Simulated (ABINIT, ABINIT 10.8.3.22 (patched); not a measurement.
# How the form of the self-energy moves the gap of CsI (Fm-3m)

Aim: compare treatments of exchange, screening and correlation for the gap of CsI (Fm-3m).

Method: LDA and many-body steps on it, plane waves, in ABINIT 10.8.3.22 (patched build).

### 1. Set-up

It takes space group Fm-3m (No. 225, cubic). The conventional cell has a = 7.810 Å, b = 7.810 Å, c = 7.810 Å, α = 90.00°, β = 90.00°, γ = 90.00°. Cs has 6 I at 3.91 Å nearest. Nearest to I lie 6 Cs at 3.91 Å. Farther neighbours and most contacts between anions are not listed.

The cell and positions are those that the Materials Project relaxed with its own functionals (PBE, PBE+U or r2SCAN), kept fixed. This is not the form that CsI usually takes at ambient conditions. Spin-orbit coupling is left out unless a step names it.

### 2. Empty states on the mesh, 2×2×2 mesh, 105 bands

This step: ABINIT 10.8.3.22 (patched build); DFT, LDA, plane waves, norm-conserving pseudopotentials.

The sums over transitions need many empty states on a uniform mesh; this step solves for them.

run.abi

```
acell 3*1.0 Angstrom
rprim 
  -0.000000000000 3.905081252000 3.905081252000
  3.905081252000 0.000000000000 3.905081252000
  3.905081252000 3.905081252000 0.000000000000
ntypat 2
znucl 55 53
natom 2
typat 1 2
xred 
  0.000000000000 0.000000000000 0.000000000000
  0.500000000000 0.500000000000 0.500000000000
pp_dirpath "pseudos"
pseudos "Cs.upf, I.upf"
ecut 31
ngkpt 2 2 2
nshiftk 1
shiftk 0 0 0
kptopt 1
chksymbreak 0
iscf -2
irdden 1
istwfk *1
nband 105
nbdbuf 8
tolwfr 1e-09
nstep 60
prtvol 0
indata_prefix "in"
outdata_prefix "out"
tmpdata_prefix "tmp"
```

Launch:

```bash
$ abinit run.abi > log
```

Numbers of over 12 decimals in the logs are rounded to 6 here.

The program printed:

```text
.Version 10.8.3.22 of ABINIT. v10.8.2 released Aug 2026.

 Symmetries : space group Fm -3 m (#225); Bravais cF (face-center cubic)
[... echo of the input left out ...]
== DATASET  1 ==================================================================
-   mpi_nproc: 1, omp_nthreads: -1 (-1 if OMP is not activated)

--- !DatasetInfo
iteration_state: {dtset: 1, }
dimensions: {natom: 2, nkpt: 3, mband: 105, nsppol: 1, nspinor: 1, nspden: 1, mpw: 6710, }
cutoff_energies: {ecut:  31.0, pawecutdg:  -1.0, }
[...]
1.57640    1.57640    1.58442    1.60113    1.60113    1.60113    1.60364    1.60364
   1.61214    1.61214    1.61214    1.64741    1.64742    1.64791    1.64793    1.64793
   1.65045
 prteigrs : prtvol=0 or 1, do not print more k-points.

== END DATASET(S) ==============================================================
================================================================================

 -outvars: echo values of variables after computation  --------
            nband         105
             nkpt           3
          spgroup         225
 [... the other variables as echoed above ...]

 Calculation completed.
```

The job ended after 58 s (1 MPI rank of Arm Neoverse V2, shared host; peak memory 0.11 GiB).

This step gave:

```yaml
gap: 3.537 eV
k_of_the_valence_top: 0, 0, 0
k_of_the_conduction_bottom: 0, 0, 0
least_direct_gap: 3.537 eV
k_points_computed: 3
lowest_point_of_the_top_converged_band_above_the_valence_top: 41.42 eV
```

On this mesh the gap is 3.537 eV.

The density comes from a self-consistent run that is not shown.

### 3. Screening, 2×2×2 mesh, 97 bands, screening to 122.5 eV

The RPA dielectric matrix is built and inverted for each q.

This step: RPA screening on LDA, plane waves, norm-conserving pseudopotentials.

Changes to run.abi since step 2:

```diff
@@ -20,10 +20,11 @@
 chksymbreak 0
-iscf -2
-irdden 1
 istwfk *1
-nband 105
-nbdbuf 8
-tolwfr 1e-09
-nstep 60
-prtvol 0
+occopt 1
+irdwfk 1
+optdriver 3
+nband 97
+ecuteps 4.5
+inclvkb 2
+awtr 1
+symchi 1
 indata_prefix "in"
```

Launch:

```bash
$ abinit run.abi > log
```

The program printed:

```text
.Version 10.8.3.22 of ABINIT. v10.8.2 released Aug 2026.

 Symmetries : space group Fm -3 m (#225); Bravais cF (face-center cubic)
[... echo of the input left out ...]
== DATASET  1 ==================================================================
-   mpi_nproc: 1, omp_nthreads: -1 (-1 if OMP is not activated)

--- !DatasetInfo
iteration_state: {dtset: 1, }
dimensions: {natom: 2, nkpt: 3, mband: 97, nsppol: 1, nspinor: 1, nspden: 1, mpw: 6710, }
cutoff_energies: {ecut:  31.0, pawecutdg:  -1.0, }
electrons: {nelect:   1.60000000E+01, charge:   0.00000000E+00, occopt:   1.00000000E+00, tsmear:   1.00000000E-02, }

 SCREENING: Calculation of the susceptibility and dielectric matrices

 Based on a program developped by R.W. Godby, V. Olevano, G. Onida, and L. Reining.
 Incorporated in ABINIT by V. Olevano, G.-M. Rignanese, and M. Torrent.
.Using double precision arithmetic ; gwpc =  8

[... cell and pseudopotentials left out ...]
--------------------------------------------------------------------------------

 ==== K-mesh for the wavefunctions ====
 Number of points in the irreducible wedge :     3
[... list of points left out ...]
 Together with 48 symmetry operations and time-reversal symmetry
 yields     8 points in the full Brillouin Zone.

 ==== Q-mesh for the screening function ====
 Number of points in the irreducible wedge :     3
[... list of points left out ...]
 Together with 48 symmetry operations and time-reversal symmetry
 yields     8 points in the full Brillouin Zone.

 setmesh: FFT mesh size selected  =    36x   36x   36
          total number of points  =        46656

 vcoul_init : cutoff-mode = AUXILIARY_FUNCTION
 q-points for optical limit:   1
     1)      0.000010    0.000020    0.000030

- screening: taking advantage of time-reversal symmetry
- Maximum band index for partially occupied states nbvw = 8
- Remaining bands to be divided among processors   nbcw = 89
- Number of bands treated by each node ~89

 Number of electrons calculated from density =   16.0000; Expected =   16.0000
 average of density, n =  0.019907
 r_s =    2.2889
 omega_plasma =   13.6100 [eV]

 calculating chi0 at frequencies [eV] :
  1    0.000000E+00    0.000000E+00
  2    0.000000E+00    1.360997E+01

--------------------------------------------------------------------------------
  q-point number  1        q = ( 0.000000, 0.000000, 0.000000) [r.l.u.]
--------------------------------------------------------------------------------
[... chi0 elements left out ...]
 For q-point:  0.000010 0.000020 0.000030
  dielectric constant =   2.9492
  dielectric constant without local fields =   3.6072

  Average fulfillment of the sum rule on Im[epsilon] for q-point    1 :     83.32  [%]
[... wings left out ...]
  q-point number  2        q = ( 0.500000, 0.000000, 0.000000) [r.l.u.]
--------------------------------------------------------------------------------
[... chi0 elements left out ...]
  Average fulfillment of the sum rule on Im[epsilon] for q-point    2 :     92.37  [%]

 [... 1 further q-points ...]
```

Wall time 12 s (1 MPI rank); peak memory 0.35 GiB.

This step gave:

```
ε∞ with local fields, on this mesh, along the program's q direction : 2.949
the same without local fields                                       : 3.607
plasma frequency                                                    : 13.61 eV
plane waves in the screening matrix                                 : 339
```

Local fields lower ε∞ by 18 %. On a Γ-centred mesh this coarse the value itself is usually too large, while a short band sum pulls it down.

### 4. G0W0, Godby-Needs plasmon pole

The self-energy is evaluated for the states that the input lists, and the levels follow from it, in one-shot runs by the linearised quasiparticle equation.

This step: G0W0 on LDA, plane waves, norm-conserving pseudopotentials.

Changes to run.abi since step 3:

```diff
@@ -23,8 +23,15 @@
 irdwfk 1
-optdriver 3
+optdriver 4
 nband 97
+gwcalctyp 0
+ecutsigx 31
+symsigma 1
+nkptgw 1
+kptgw 
+  0.0000000000 0.0000000000 0.0000000000
+bdgw 
+  6 12
 ecuteps 4.5
-inclvkb 2
-awtr 1
-symchi 1
+irdscr 1
+ppmodel 1
 indata_prefix "in"
```

Launch:

```bash
$ abinit run.abi > log
```

The program printed:

```text
.Version 10.8.3.22 of ABINIT. v10.8.2 released Aug 2026.

 Symmetries : space group Fm -3 m (#225); Bravais cF (face-center cubic)
[... echo of the input left out ...]
== DATASET  1 ==================================================================
-   mpi_nproc: 1, omp_nthreads: -1 (-1 if OMP is not activated)

--- !DatasetInfo
iteration_state: {dtset: 1, }
dimensions: {natom: 2, nkpt: 3, mband: 97, nsppol: 1, nspinor: 1, nspden: 1, mpw: 6710, }
cutoff_energies: {ecut:  31.0, pawecutdg:  -1.0, }
electrons: {nelect:   1.60000000E+01, charge:   0.00000000E+00, occopt:   1.00000000E+00, tsmear:   1.00000000E-02, }

 SIGMA: Calculation of the GW corrections

 Based on a program developped by R.W. Godby, V. Olevano, G. Onida, and L. Reining.
 Incorporated in ABINIT by V. Olevano, G.-M. Rignanese, and M. Torrent.
.Using double precision arithmetic ; gwpc =  8

[... cell and pseudopotentials left out ...]
--------------------------------------------------------------------------------

 ==== K-mesh for the wavefunctions ====
 Number of points in the irreducible wedge :     3
[... list of points left out ...]
 Together with 48 symmetry operations and time-reversal symmetry
 yields     8 points in the full Brillouin Zone.

 ==== Q-mesh for screening function ====
 Number of points in the irreducible wedge :     3
[... list of points left out ...]
 Together with 48 symmetry operations and time-reversal symmetry
 yields     8 points in the full Brillouin Zone.

 vcoul_init : cutoff-mode = AUXILIARY_FUNCTION
 q-points for optical limit:   1
     1)      0.000010    0.000020    0.000030
 setmesh: FFT mesh size selected  =    54x   54x   54
          total number of points  =       157464

 Number of electrons calculated from density =   16.0000; Expected =   16.0000
 average of density, n =  0.019907
 r_s =    2.2889
 omega_plasma =   13.6100 [eV]

 === KS Band Gaps ===
  >>>> For spin  1
   Minimum direct gap =   3.5372 [eV], located at k-point      :   0.0000  0.0000  0.0000
   Fundamental gap    =   3.5372 [eV], Top of valence bands at :   0.0000  0.0000  0.0000
                                       Bottom of conduction at :   0.0000  0.0000  0.0000
 SIGMA fundamental parameters:
 PLASMON POLE MODEL  1
 number of plane-waves for SigmaX                 6615
 number of plane-waves for SigmaC and W            339
 number of plane-waves for wavefunctions          6615
 number of bands                                    97
 number of independent spin polarizations            1
 number of spinorial components                      1
 number of k-points in IBZ                           3
 number of q-points in IBZ                           3
 number of symmetry operations                      48
 number of k-points in BZ                            8
 number of q-points in BZ                            8
 number of frequencies for dSigma/dE                 9
 frequency step for dSigma/dE [eV]                0.25
 number of omega for Sigma on real axis              0
 max omega for Sigma on real axis  [eV]           0.00
 zcut for avoiding poles [eV]                     0.10

 EPSILON^-1 parameters (SCR file):
 dimension of the eps^-1 matrix on file            339
 dimension of the eps^-1 matrix used               339
 number of plane-waves for wavefunctions          6615
 number of bands                                    97
 number of q-points in IBZ                           3
 number of frequencies                               2
 number of real frequencies                          1
 number of imag frequencies                          1

 matrix elements of self-energy operator (all in [eV])

 Perturbative Calculation

--- !SelfEnergy_ee
iteration_state: {dtset: 1, }
kpoint     : [   0.000,    0.000,    0.000, ]
spin       : 1
KS_gap     :    3.537
QP_gap     :    5.552
Delta_QP_KS:    2.015
data: !SigmaeeData |
     Band     E0 <VxcDFT>   SigX SigC(E0)      Z dSigC/dE  Sig(E)    E-E0       E
        6  -0.479 -10.842 -13.610   1.564   0.803  -0.246 -11.808  -0.966  -1.445
        7  -0.479 -10.842 -13.610   1.564   0.803  -0.246 -11.808  -0.966  -1.445
        8  -0.479 -10.842 -13.610   1.564   0.803  -0.246 -11.808  -0.966  -1.445
        9   3.058  -6.103  -2.244  -2.627   0.851  -0.174  -5.054   1.049   4.107
       10   5.013  -6.962  -2.832  -2.681   0.844  -0.184  -5.738   1.223   6.237
       11   5.013  -6.962  -2.832  -2.681   0.844  -0.184  -5.738   1.223   6.237
       12   5.013  -6.962  -2.832  -2.681   0.844  -0.184  -5.738   1.223   6.237

== END DATASET(S) ==============================================================
================================================================================

 -outvars: echo values of variables after computation  --------
           etotal      0.0000000000E+00
            nband          97
             nkpt           3
          spgroup         225
 [... the other variables as echoed above ...]

 Calculation completed.
```

Wall time 12 s (1 MPI rank); peak memory 0.36 GiB.

This step gave:

| Property | Result |
| --- | --- |
| G0W0 gap on the points computed | 5.552 eV |
| starting gap on the mesh | 3.537 eV |
| k of the valence top | 0, 0, 0 |
| k of the conduction bottom | 0, 0, 0 |
| Z at the valence top | 0.803 |
| Z at the conduction bottom | 0.851 |
| least direct G0W0 gap on the computed points | 5.552 eV |

The gap on the mesh goes from 3.54 eV to 5.55 eV, a correction of +2.01 eV.

### 5. G0W0, Hybertsen-Louie plasmon pole

Changes to run.abi since step 4:

```diff
@@ -35,3 +35,3 @@
 irdscr 1
-ppmodel 1
+ppmodel 2
 indata_prefix "in"
```

Launch:

```bash
$ abinit run.abi > log
```

The program printed:

```text
.Version 10.8.3.22 of ABINIT. v10.8.2 released Aug 2026.

 Symmetries : space group Fm -3 m (#225); Bravais cF (face-center cubic)
[... echo of the input left out ...]
== DATASET  1 ==================================================================
-   mpi_nproc: 1, omp_nthreads: -1 (-1 if OMP is not activated)

--- !DatasetInfo
iteration_state: {dtset: 1, }
dimensions: {natom: 2, nkpt: 3, mband: 97, nsppol: 1, nspinor: 1, nspden: 1, mpw: 6710, }
cutoff_energies: {ecut:  31.0, pawecutdg:  -1.0, }
electrons: {nelect:   1.60000000E+01, charge:   0.00000000E+00, occopt:   1.00000000E+00, tsmear:   1.00000000E-02, }

 SIGMA: Calculation of the GW corrections

 Based on a program developped by R.W. Godby, V. Olevano, G. Onida, and L. Reining.
 Incorporated in ABINIT by V. Olevano, G.-M. Rignanese, and M. Torrent.
.Using double precision arithmetic ; gwpc =  8

[... cell and pseudopotentials left out ...]
--------------------------------------------------------------------------------

 ==== K-mesh for the wavefunctions ====
 Number of points in the irreducible wedge :     3
[... list of points left out ...]
 Together with 48 symmetry operations and time-reversal symmetry
 yields     8 points in the full Brillouin Zone.

 ==== Q-mesh for screening function ====
 Number of points in the irreducible wedge :     3
[... list of points left out ...]
 Together with 48 symmetry operations and time-reversal symmetry
 yields     8 points in the full Brillouin Zone.

 vcoul_init : cutoff-mode = AUXILIARY_FUNCTION
 q-points for optical limit:   1
     1)      0.000010    0.000020    0.000030
 setmesh: FFT mesh size selected  =    54x   54x   54
          total number of points  =       157464

 Number of electrons calculated from density =   16.0000; Expected =   16.0000
[...]
number of q-points in BZ                            8
 number of frequencies for dSigma/dE                 9
 frequency step for dSigma/dE [eV]                0.25
 number of omega for Sigma on real axis              0
 max omega for Sigma on real axis  [eV]           0.00
 zcut for avoiding poles [eV]                     0.10

 EPSILON^-1 parameters (SCR file):
 dimension of the eps^-1 matrix on file            339
 dimension of the eps^-1 matrix used               339
 number of plane-waves for wavefunctions          6615
 number of bands                                    97
 number of q-points in IBZ                           3
 number of frequencies                               2
 number of real frequencies                          1
 number of imag frequencies                          1

 matrix elements of self-energy operator (all in [eV])

 Perturbative Calculation

--- !SelfEnergy_ee
iteration_state: {dtset: 1, }
kpoint     : [   0.000,    0.000,    0.000, ]
spin       : 1
KS_gap     :    3.537
QP_gap     :    5.672
Delta_QP_KS:    2.134
data: !SigmaeeData |
     Band     E0 <VxcDFT>   SigX SigC(E0)      Z dSigC/dE  Sig(E)    E-E0       E
        6  -0.479 -10.842 -13.610   1.366   0.839  -0.192 -12.017  -1.175  -1.655
        7  -0.479 -10.842 -13.610   1.366   0.839  -0.192 -12.017  -1.175  -1.655
        8  -0.479 -10.842 -13.610   1.366   0.839  -0.192 -12.017  -1.175  -1.655
        9   3.058  -6.103  -2.244  -2.756   0.869  -0.150  -5.144   0.959   4.017
       10   5.013  -6.962  -2.832  -2.824   0.863  -0.159  -5.834   1.127   6.141
       11   5.013  -6.962  -2.832  -2.824   0.863  -0.159  -5.834   1.127   6.141
       12   5.013  -6.962  -2.832  -2.824   0.863  -0.159  -5.834   1.127   6.141

== END DATASET(S) ==============================================================
================================================================================

 -outvars: echo values of variables after computation  --------
           etotal      0.0000000000E+00
            nband          97
             nkpt           3
          spgroup         225
 [... the other variables as echoed above ...]

 Calculation completed.
```

Wall time 11 s (1 MPI rank); peak memory 0.36 GiB.

Numbers from this step:

```
G0W0 gap on the points computed              : 5.672 eV
starting gap on the mesh                     : 3.537 eV
k of the valence top                         : 0, 0, 0
k of the conduction bottom                   : 0, 0, 0
Z at the valence top                         : 0.839
Z at the conduction bottom                   : 0.869
least direct G0W0 gap on the computed points : 5.672 eV
```

Against G0W0 in ABINIT (2×2×2 mesh, 97 bands, screening to 122.5 eV, Godby-Needs plasmon pole), the gap moves by +0.120 eV.

### 6. G0W0, von der Linden-Horsch plasmon pole

Changes to run.abi since step 5:

```diff
@@ -35,3 +35,3 @@
 irdscr 1
-ppmodel 2
+ppmodel 3
 indata_prefix "in"
```

Launch:

```bash
$ abinit run.abi > log
```

The program printed:

```text
.Version 10.8.3.22 of ABINIT. v10.8.2 released Aug 2026.

 Symmetries : space group Fm -3 m (#225); Bravais cF (face-center cubic)
[... echo of the input left out ...]
== DATASET  1 ==================================================================
-   mpi_nproc: 1, omp_nthreads: -1 (-1 if OMP is not activated)

--- !DatasetInfo
iteration_state: {dtset: 1, }
dimensions: {natom: 2, nkpt: 3, mband: 97, nsppol: 1, nspinor: 1, nspden: 1, mpw: 6710, }
cutoff_energies: {ecut:  31.0, pawecutdg:  -1.0, }
[...]
10   5.013  -6.962  -2.832  -2.882   0.879  -0.138  -5.866   1.096   6.109
       11   5.013  -6.962  -2.832  -2.882   0.879  -0.138  -5.866   1.096   6.109
       12   5.013  -6.962  -2.832  -2.882   0.879  -0.138  -5.866   1.096   6.109

== END DATASET(S) ==============================================================
================================================================================

 -outvars: echo values of variables after computation  --------
           etotal      0.0000000000E+00
            nband          97
             nkpt           3
          spgroup         225
 [... the other variables as echoed above ...]

 Calculation completed.
```

Elapsed: 5.8 s, on 1 MPI rank; peak memory 0.36 GiB.

This step gave:

* G0W0 gap on the points computed: 5.664 eV
* starting gap on the mesh: 3.537 eV
* k of the valence top: 0, 0, 0
* k of the conduction bottom: 0, 0, 0
* least direct G0W0 gap on the computed points: 5.664 eV

Against G0W0 in ABINIT (2×2×2 mesh, 97 bands, screening to 122.5 eV, Godby-Needs plasmon pole), the gap moves by +0.112 eV.

### 7. G0W0, Engel-Farid plasmon pole

Changes to run.abi since step 6:

```diff
@@ -35,3 +35,3 @@
 irdscr 1
-ppmodel 3
+ppmodel 4
 indata_prefix "in"
```

Launch:

```bash
$ abinit run.abi > log
```

The program printed:

```text
.Version 10.8.3.22 of ABINIT. v10.8.2 released Aug 2026.

 Symmetries : space group Fm -3 m (#225); Bravais cF (face-center cubic)
[... echo of the input left out ...]
== DATASET  1 ==================================================================
-   mpi_nproc: 1, omp_nthreads: -1 (-1 if OMP is not activated)

--- !DatasetInfo
iteration_state: {dtset: 1, }
dimensions: {natom: 2, nkpt: 3, mband: 97, nsppol: 1, nspinor: 1, nspden: 1, mpw: 6710, }
cutoff_energies: {ecut:  31.0, pawecutdg:  -1.0, }
[...]
10   5.013  -6.962  -2.832  -2.739   0.846  -0.182  -5.785   1.176   6.190
       11   5.013  -6.962  -2.832  -2.739   0.846  -0.182  -5.785   1.176   6.190
       12   5.013  -6.962  -2.832  -2.739   0.846  -0.182  -5.785   1.176   6.190

== END DATASET(S) ==============================================================
================================================================================

 -outvars: echo values of variables after computation  --------
           etotal      0.0000000000E+00
            nband          97
             nkpt           3
          spgroup         225
 [... the other variables as echoed above ...]

 Calculation completed.
```

The job ended after 5.7 s (1 MPI rank; peak memory 0.36 GiB).

Numbers from this step:

| Property | Result |
| --- | --- |
| G0W0 gap on the points computed | 5.602 eV |
| starting gap on the mesh | 3.537 eV |
| k of the valence top | 0, 0, 0 |
| k of the conduction bottom | 0, 0, 0 |
| least direct G0W0 gap on the computed points | 5.602 eV |

Against G0W0 in ABINIT (2×2×2 mesh, 97 bands, screening to 122.5 eV, Godby-Needs plasmon pole), the gap moves by +0.050 eV.

[end of part 1 of 2]

[Paths, hosts, dates, memory and timing lines, banners, echoed tables and standing remarks are left out of the program output.]

[Logs are printed without paths, hosts, clocks, repeated set-up lines and the standing remarks that a program may print on its own settings, such as how far it seeks lower states.]

[Runs of the session that timed out or met a known fault of the program may be left out.]

[Hosts, paths, dates, database ids (printed as entryN), source tags and the programs' standing remarks are cut or masked in the printed files.]

[G0W0 gaps are taken among the corrected bands and points alone; a level outside them can change the order at an edge.]

[Where the unnamed code stands beside ABINIT at settings called matched, ABINIT's density can come from a denser mesh and the files from another edition; pairs whose starting gaps differed by over 0.03 eV were left out, so agreement reads better than it is.]
